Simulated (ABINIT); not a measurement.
# Ag3SI (Pm-3m): one start, several treatments of the self-energy

Wanted: the gap of Ag3SI (Pm-3m) under several approximations, with cost.

Main program and level: ABINIT 10.8.3; PBEsol and many-body steps on it, plane waves.

## 1. Set-up

Symmetry: Pm-3m, No. 221, cubic system. Conventional cell: a = 4.890 Å, b = 4.890 Å, c = 4.890 Å, α = 90.00°, β = 90.00°, γ = 90.00°. Ag has 2 S at 2.45 Å and 4 I at 3.46 Å and 8 Ag at 3.46 Å nearest. S has 6 Ag at 2.45 Å nearest. Nearest to I lie 12 Ag at 3.46 Å. Farther neighbours and most contacts between anions are not listed.

The cell and positions come from the Crystallography Open Database and are kept as given unless a step says otherwise. Spin-orbit coupling is left out unless a step names it.

## 2. Empty states on the mesh, 2×2×2 mesh, 246 bands

This step: ABINIT 10.8.3; DFT, PBEsol, plane waves, norm-conserving pseudopotentials.

The sums over transitions need many empty states on a uniform mesh; this step solves for them.

Input file run.abi:

```
acell 3*1.0 Angstrom
rprim 
  4.890000000000 0.000000000000 0.000000000000
  0.000000000000 4.890000000000 0.000000000000
  0.000000000000 0.000000000000 4.890000000000
ntypat 3
znucl 47 16 53
natom 5
typat 1 1 1 2 3
xred 
  0.500000000000 0.500000000000 0.000000000000
  0.000000000000 0.500000000000 0.500000000000
  0.500000000000 0.000000000000 0.500000000000
  0.500000000000 0.500000000000 0.500000000000
  0.000000000000 0.000000000000 0.000000000000
pp_dirpath "pseudos"
pseudos "Ag.upf, S.upf, I.upf"
ecut 37
ngkpt 2 2 2
nshiftk 1
shiftk 0 0 0
kptopt 1
chksymbreak 0
iscf -2
irdden 1
istwfk *1
nband 246
nbdbuf 22
tolwfr 1e-09
nstep 60
prtvol 0
indata_prefix "in"
outdata_prefix "out"
tmpdata_prefix "tmp"
```

On the command line:

```sh
OMP_NUM_THREADS=1 mpirun -n 4 abinit run.abi > log
```

Numbers of over 12 decimals in the logs are rounded to 6 here.

Output:

```text
.Version 10.8.3 of ABINIT. v10.8.2 released Aug 2026.

 Symmetries : space group Pm -3 m (#221); Bravais cP (primitive cubic)
[... echo of the input left out ...]
== DATASET  1 ==================================================================
-   mpi_nproc: 4, omp_nthreads: 1 (-1 if OMP is not activated)

--- !DatasetInfo
iteration_state: {dtset: 1, }
dimensions: {natom: 5, nkpt: 4, mband: 246, nsppol: 1, nspinor: 1, nspden: 1, mpw: 8480, }
cutoff_energies: {ecut:  37.0, pawecutdg:  -1.0, }
[...]
2.86678    2.87467    2.87467    2.91904    2.95261    2.95261    2.95261    2.96582
   2.96582    2.96582    2.98734    2.98735    2.98736    2.99350    2.99350    2.99352
   3.02311    3.02317    3.02333    3.05932    3.06008    3.06025
 prteigrs : prtvol=0 or 1, do not print more k-points.

== END DATASET(S) ==============================================================
================================================================================

 -outvars: echo values of variables after computation  --------
            nband         246
             nkpt           4
          spgroup         221
 [... the other variables as echoed above ...]

 Calculation completed.
```

Wall time 3.5 min (4 MPI ranks of Intel Xeon Platinum 8175M at 2.50GHz (Skylake/Cascade Lake), shared host); peak memory 0.58 GiB.

This step gave:

```
gap                                                           : 0.6743 eV
k of the valence top                                          : 0.5, 0.5, 0
k of the conduction bottom                                    : 0, 0, 0
least direct gap                                              : 0.9045 eV
k points computed                                             : 4
lowest point of the top converged band, above the valence top : 72.2383 eV
```

On this mesh the gap is 0.674 eV.

The density comes from a self-consistent run that is not shown.

## 3. Screening, 2×2×2 mesh, 112 bands, screening to 114.3 eV

The RPA dielectric matrix is built and inverted for each q.

This step: RPA screening on PBEsol, plane waves, norm-conserving pseudopotentials.

run.abi: that of step 2 with these lines changed.

```diff
@@ -23,10 +23,11 @@
 chksymbreak 0
-iscf -2
-irdden 1
 istwfk *1
-nband 246
-nbdbuf 22
-tolwfr 1e-09
-nstep 60
-prtvol 0
+occopt 1
+irdwfk 1
+optdriver 3
+nband 112
+ecuteps 4.2
+inclvkb 2
+awtr 1
+symchi 1
 indata_prefix "in"
```

Output:

```text
.Version 10.8.3 of ABINIT. v10.8.2 released Aug 2026.

 Symmetries : space group Pm -3 m (#221); Bravais cP (primitive cubic)
[... echo of the input left out ...]
== DATASET  1 ==================================================================
-   mpi_nproc: 4, omp_nthreads: 1 (-1 if OMP is not activated)

--- !DatasetInfo
iteration_state: {dtset: 1, }
dimensions: {natom: 5, nkpt: 4, mband: 112, nsppol: 1, nspinor: 1, nspden: 1, mpw: 8480, }
cutoff_energies: {ecut:  37.0, pawecutdg:  -1.0, }
electrons: {nelect:   7.00000000E+01, charge:   0.00000000E+00, occopt:   1.00000000E+00, tsmear:   1.00000000E-02, }

 SCREENING: Calculation of the susceptibility and dielectric matrices

 Based on a program developped by R.W. Godby, V. Olevano, G. Onida, and L. Reining.
 Incorporated in ABINIT by V. Olevano, G.-M. Rignanese, and M. Torrent.
.Using double precision arithmetic ; gwpc =  8

[... cell and pseudopotentials left out ...]
--------------------------------------------------------------------------------

 ==== K-mesh for the wavefunctions ====
 Number of points in the irreducible wedge :     4
[... list of points left out ...]
 Together with 48 symmetry operations and time-reversal symmetry
 yields     8 points in the full Brillouin Zone.

 ==== Q-mesh for the screening function ====
 Number of points in the irreducible wedge :     4
[... list of points left out ...]
 Together with 48 symmetry operations and time-reversal symmetry
 yields     8 points in the full Brillouin Zone.

 setmesh: FFT mesh size selected  =    36x   36x   36
          total number of points  =        46656

 vcoul_init : cutoff-mode = AUXILIARY_FUNCTION
 q-points for optical limit:   1
     1)      0.000010    0.000020    0.000030

- screening: taking advantage of time-reversal symmetry
- Maximum band index for partially occupied states nbvw = 35
- Remaining bands to be divided among processors   nbcw = 77
- Number of bands treated by each node ~19

 Number of electrons calculated from density =   70.0000; Expected =   70.0000
 average of density, n =  0.088710
 r_s =    1.3910
 omega_plasma =   28.7305 [eV]

 calculating chi0 at frequencies [eV] :
  1    0.000000E+00    0.000000E+00
  2    0.000000E+00    2.873049E+01

--------------------------------------------------------------------------------
  q-point number  1        q = ( 0.000000, 0.000000, 0.000000) [r.l.u.]
--------------------------------------------------------------------------------
[... chi0 elements left out ...]
 For q-point:  0.000010 0.000020 0.000030
  dielectric constant =  22.4745
  dielectric constant without local fields =  24.0679

  Average fulfillment of the sum rule on Im[epsilon] for q-point    1 :     38.99  [%]
[... wings left out ...]
  q-point number  2        q = ( 0.500000, 0.000000, 0.000000) [r.l.u.]
--------------------------------------------------------------------------------
[... chi0 elements left out ...]
  Average fulfillment of the sum rule on Im[epsilon] for q-point    2 :     46.02  [%]

 [... 2 further q-points ...]
```

It took 60 s on 4 MPI ranks; peak memory 1.2 GiB; 4 min of CPU time.

Numbers from this step:

```yaml
eps_infinity_with_local_fields_on_this_mesh_along_the_program_s_q_direction: 22.47
the_same_without_local_fields: 24.07
plasma_frequency: 28.73 eV
plane_waves_in_the_screening_matrix: 341
```

Local fields lower ε∞ by 7 %. On a Γ-centred mesh this coarse the value itself is usually too large, while a short band sum pulls it down.

## 4. G0W0, Godby-Needs plasmon pole

The self-energy is evaluated for the states that the input lists, and the levels follow from it, in one-shot runs by the linearised quasiparticle equation.

This step: G0W0 on PBEsol, plane waves, norm-conserving pseudopotentials.

run.abi: that of step 3 with these lines changed.

```diff
@@ -26,8 +26,17 @@
 irdwfk 1
-optdriver 3
+optdriver 4
 nband 112
+gwcalctyp 0
+ecutsigx 37
+symsigma 1
+nkptgw 2
+kptgw 
+  0.5000000000 0.5000000000 0.0000000000
+  0.0000000000 0.0000000000 0.0000000000
+bdgw 
+  34 37
+  33 38
 ecuteps 4.2
-inclvkb 2
-awtr 1
-symchi 1
+irdscr 1
+ppmodel 1
 indata_prefix "in"
```

Output:

```text
.Version 10.8.3 of ABINIT. v10.8.2 released Aug 2026.

 Symmetries : space group Pm -3 m (#221); Bravais cP (primitive cubic)
[... echo of the input left out ...]
== DATASET  1 ==================================================================
-   mpi_nproc: 4, omp_nthreads: 1 (-1 if OMP is not activated)

--- !DatasetInfo
iteration_state: {dtset: 1, }
dimensions: {natom: 5, nkpt: 4, mband: 112, nsppol: 1, nspinor: 1, nspden: 1, mpw: 8480, }
cutoff_energies: {ecut:  37.0, pawecutdg:  -1.0, }
electrons: {nelect:   7.00000000E+01, charge:   0.00000000E+00, occopt:   1.00000000E+00, tsmear:   1.00000000E-02, }

 SIGMA: Calculation of the GW corrections

 Based on a program developped by R.W. Godby, V. Olevano, G. Onida, and L. Reining.
 Incorporated in ABINIT by V. Olevano, G.-M. Rignanese, and M. Torrent.
.Using double precision arithmetic ; gwpc =  8

[... cell and pseudopotentials left out ...]
--------------------------------------------------------------------------------

 ==== K-mesh for the wavefunctions ====
 Number of points in the irreducible wedge :     4
[... list of points left out ...]
 Together with 48 symmetry operations and time-reversal symmetry
 yields     8 points in the full Brillouin Zone.

 ==== Q-mesh for screening function ====
 Number of points in the irreducible wedge :     4
[... list of points left out ...]
 Together with 48 symmetry operations and time-reversal symmetry
 yields     8 points in the full Brillouin Zone.

 vcoul_init : cutoff-mode = AUXILIARY_FUNCTION
 q-points for optical limit:   1
     1)      0.000010    0.000020    0.000030
 setmesh: FFT mesh size selected  =    54x   54x   54
          total number of points  =       157464

 Number of electrons calculated from density =   70.0000; Expected =   70.0000
 average of density, n =  0.088710
 r_s =    1.3910
 omega_plasma =   28.7305 [eV]

 === KS Band Gaps ===
  >>>> For spin  1
   Minimum direct gap =   0.9045 [eV], located at k-point      :   0.5000  0.5000  0.0000
   Fundamental gap    =   0.6742 [eV], Top of valence bands at :   0.5000  0.5000  0.0000
                                       Bottom of conduction at :   0.0000  0.0000  0.0000
 SIGMA fundamental parameters:
 PLASMON POLE MODEL  1
 number of plane-waves for SigmaX                 8409
 number of plane-waves for SigmaC and W            341
 number of plane-waves for wavefunctions          8409
 number of bands                                   112
 number of independent spin polarizations            1
 number of spinorial components                      1
 number of k-points in IBZ                           4
 number of q-points in IBZ                           4
 number of symmetry operations                      48
 number of k-points in BZ                            8
 number of q-points in BZ                            8
 number of frequencies for dSigma/dE                 9
 frequency step for dSigma/dE [eV]                0.25
 number of omega for Sigma on real axis              0
 max omega for Sigma on real axis  [eV]           0.00
 zcut for avoiding poles [eV]                     0.10

 EPSILON^-1 parameters (SCR file):
 dimension of the eps^-1 matrix on file            341
 dimension of the eps^-1 matrix used               341
 number of plane-waves for wavefunctions          8409
 number of bands                                   112
 number of q-points in IBZ                           4
 number of frequencies                               2
 number of real frequencies                          1
 number of imag frequencies                          1

 matrix elements of self-energy operator (all in [eV])

 Perturbative Calculation

--- !SelfEnergy_ee
iteration_state: {dtset: 1, }
kpoint     : [   0.500,    0.500,    0.000, ]
spin       : 1
KS_gap     :    0.904
QP_gap     :    1.599
Delta_QP_KS:    0.694
data: !SigmaeeData |
     Band     E0 <VxcDFT>   SigX SigC(E0)      Z dSigC/dE  Sig(E)    E-E0       E
       34   5.745 -17.398 -20.387   3.080   0.790  -0.265 -17.326   0.072   5.817
       35   5.745 -17.398 -20.387   3.080   0.790  -0.265 -17.326   0.072   5.817
       36   6.650 -11.398  -6.791  -3.661   0.810  -0.235 -10.632   0.766   7.416
       37   7.605  -9.347  -5.307  -3.480   0.818  -0.222  -8.889   0.459   8.064

--- !SelfEnergy_ee
iteration_state: {dtset: 1, }
kpoint     : [   0.000,    0.000,    0.000, ]
spin       : 1
KS_gap     :    2.364
QP_gap     :    3.291
Delta_QP_KS:    0.927
data: !SigmaeeData |
     Band     E0 <VxcDFT>   SigX SigC(E0)      Z dSigC/dE  Sig(E)    E-E0       E
       33   4.056 -11.567 -14.342   2.582   0.791  -0.265 -11.719  -0.152   3.903
       34   4.056 -11.567 -14.342   2.582   0.791  -0.265 -11.719  -0.152   3.903
       35   4.056 -11.567 -14.342   2.582   0.791  -0.265 -11.719  -0.152   3.903
       36   6.419 -15.054 -11.264  -2.822   0.800  -0.250 -14.279   0.775   7.194
       37   7.703 -12.962  -8.540  -3.428   0.809  -0.236 -12.157   0.805   8.508
       38   7.703 -12.962  -8.540  -3.428   0.809  -0.236 -12.157   0.805   8.508

== END DATASET(S) ==============================================================
================================================================================

 -outvars: echo values of variables after computation  --------
           etotal      0.0000000000E+00
            nband         112
             nkpt           4
          spgroup         221
 [... the other variables as echoed above ...]

 Calculation completed.
```

Wall time 24 s (4 MPI ranks); peak memory 1.2 GiB; 97 s of CPU time.

Numbers from this step:

* G0W0 gap on the points computed: 1.377 eV
* starting gap on the mesh: 0.6743 eV
* k of the valence top: 0.5, 0.5, 0
* k of the conduction bottom: 0, 0, 0
* Z at the valence top: 0.79
* Z at the conduction bottom: 0.8
* least direct G0W0 gap on the computed points: 1.599 eV

The gap on the mesh goes from 0.67 eV to 1.38 eV, a correction of +0.70 eV.

## 5. G0W0, von der Linden-Horsch plasmon pole

run.abi: that of step 4 with these lines changed.

```diff
@@ -40,3 +40,3 @@
 irdscr 1
-ppmodel 1
+ppmodel 3
 indata_prefix "in"
```

Output:

```text
.Version 10.8.3 of ABINIT. v10.8.2 released Aug 2026.

 Symmetries : space group Pm -3 m (#221); Bravais cP (primitive cubic)
[... echo of the input left out ...]
== DATASET  1 ==================================================================
-   mpi_nproc: 4, omp_nthreads: 1 (-1 if OMP is not activated)

--- !DatasetInfo
iteration_state: {dtset: 1, }
dimensions: {natom: 5, nkpt: 4, mband: 112, nsppol: 1, nspinor: 1, nspden: 1, mpw: 8480, }
cutoff_energies: {ecut:  37.0, pawecutdg:  -1.0, }
electrons: {nelect:   7.00000000E+01, charge:   0.00000000E+00, occopt:   1.00000000E+00, tsmear:   1.00000000E-02, }

 SIGMA: Calculation of the GW corrections

 Based on a program developped by R.W. Godby, V. Olevano, G. Onida, and L. Reining.
 Incorporated in ABINIT by V. Olevano, G.-M. Rignanese, and M. Torrent.
.Using double precision arithmetic ; gwpc =  8

[... cell and pseudopotentials left out ...]
--------------------------------------------------------------------------------

 ==== K-mesh for the wavefunctions ====
 Number of points in the irreducible wedge :     4
[... list of points left out ...]
 Together with 48 symmetry operations and time-reversal symmetry
 yields     8 points in the full Brillouin Zone.

 ==== Q-mesh for screening function ====
 Number of points in the irreducible wedge :     4
[... list of points left out ...]
 Together with 48 symmetry operations and time-reversal symmetry
 yields     8 points in the full Brillouin Zone.

 vcoul_init : cutoff-mode = AUXILIARY_FUNCTION
 q-points for optical limit:   1
     1)      0.000010    0.000020    0.000030
 setmesh: FFT mesh size selected  =    54x   54x   54
          total number of points  =       157464

 Number of electrons calculated from density =   70.0000; Expected =   70.0000
[...]
number of omega for Sigma on real axis              0
 max omega for Sigma on real axis  [eV]           0.00
 zcut for avoiding poles [eV]                     0.10

 EPSILON^-1 parameters (SCR file):
 dimension of the eps^-1 matrix on file            341
 dimension of the eps^-1 matrix used               341
 number of plane-waves for wavefunctions          8409
 number of bands                                   112
 number of q-points in IBZ                           4
 number of frequencies                               2
 number of real frequencies                          1
 number of imag frequencies                          1

 matrix elements of self-energy operator (all in [eV])

 Perturbative Calculation

--- !SelfEnergy_ee
iteration_state: {dtset: 1, }
kpoint     : [   0.500,    0.500,    0.000, ]
spin       : 1
KS_gap     :    0.904
QP_gap     :    1.430
Delta_QP_KS:    0.526
data: !SigmaeeData |
     Band     E0 <VxcDFT>   SigX SigC(E0)      Z dSigC/dE  Sig(E)    E-E0       E
       34   5.745 -17.398 -20.387   2.946   0.856  -0.169 -17.435  -0.036   5.709
       35   5.745 -17.398 -20.387   2.946   0.856  -0.169 -17.435  -0.036   5.709
       36   6.650 -11.398  -6.791  -4.045   0.870  -0.150 -10.909   0.489   7.139
[...]
--- !SelfEnergy_ee
iteration_state: {dtset: 1, }
kpoint     : [   0.000,    0.000,    0.000, ]
spin       : 1
KS_gap     :    2.364
QP_gap     :    3.480
Delta_QP_KS:    1.116
data: !SigmaeeData |
     Band     E0 <VxcDFT>   SigX SigC(E0)      Z dSigC/dE  Sig(E)    E-E0       E
[...]
37   7.703 -12.962  -8.540  -3.719   0.871  -0.148 -12.350   0.612   8.315
       38   7.703 -12.962  -8.540  -3.719   0.871  -0.148 -12.350   0.612   8.315

== END DATASET(S) ==============================================================
================================================================================

 -outvars: echo values of variables after computation  --------
           etotal      0.0000000000E+00
            nband         112
             nkpt           4
          spgroup         221
 [... the other variables as echoed above ...]

 Calculation completed.
```

Elapsed: 18 s, on 4 MPI ranks; peak memory 1.2 GiB.

This step gave:

```yaml
g0w0_gap_on_the_points_computed: 1.343 eV
starting_gap_on_the_mesh: 0.6743 eV
k_of_the_valence_top: 0.5, 0.5, 0
k_of_the_conduction_bottom: 0, 0, 0
z_at_the_valence_top: 0.856
z_at_the_conduction_bottom: 0.862
least_direct_g0w0_gap_on_the_computed_points: 1.430 eV
```

Against G0W0 in ABINIT (2×2×2 mesh, 112 bands, screening to 114.3 eV, Godby-Needs plasmon pole), the gap moves by −0.034 eV.

(Continued in part 2 of 2.)

[Paths, hosts, dates, memory and timing lines, banners, echoed tables and standing remarks are left out of the program output.]

[Logs are printed without paths, hosts, clocks, repeated set-up lines and the standing remarks that a program may print on its own settings, such as how far it seeks lower states.]

[Runs of the session that timed out or met a known fault of the program may be left out.]

[Hosts, paths, dates, database ids (printed as entryN), source tags and the programs' standing remarks are cut or masked in the printed files.]

[G0W0 gaps are taken among the corrected bands and points alone; a level outside them can change the order at an edge.]

[Where the unnamed code stands beside ABINIT at settings called matched, ABINIT's density can come from a denser mesh and the files from another edition; pairs whose starting gaps differed by over 0.03 eV were left out, so agreement reads better than it is.]
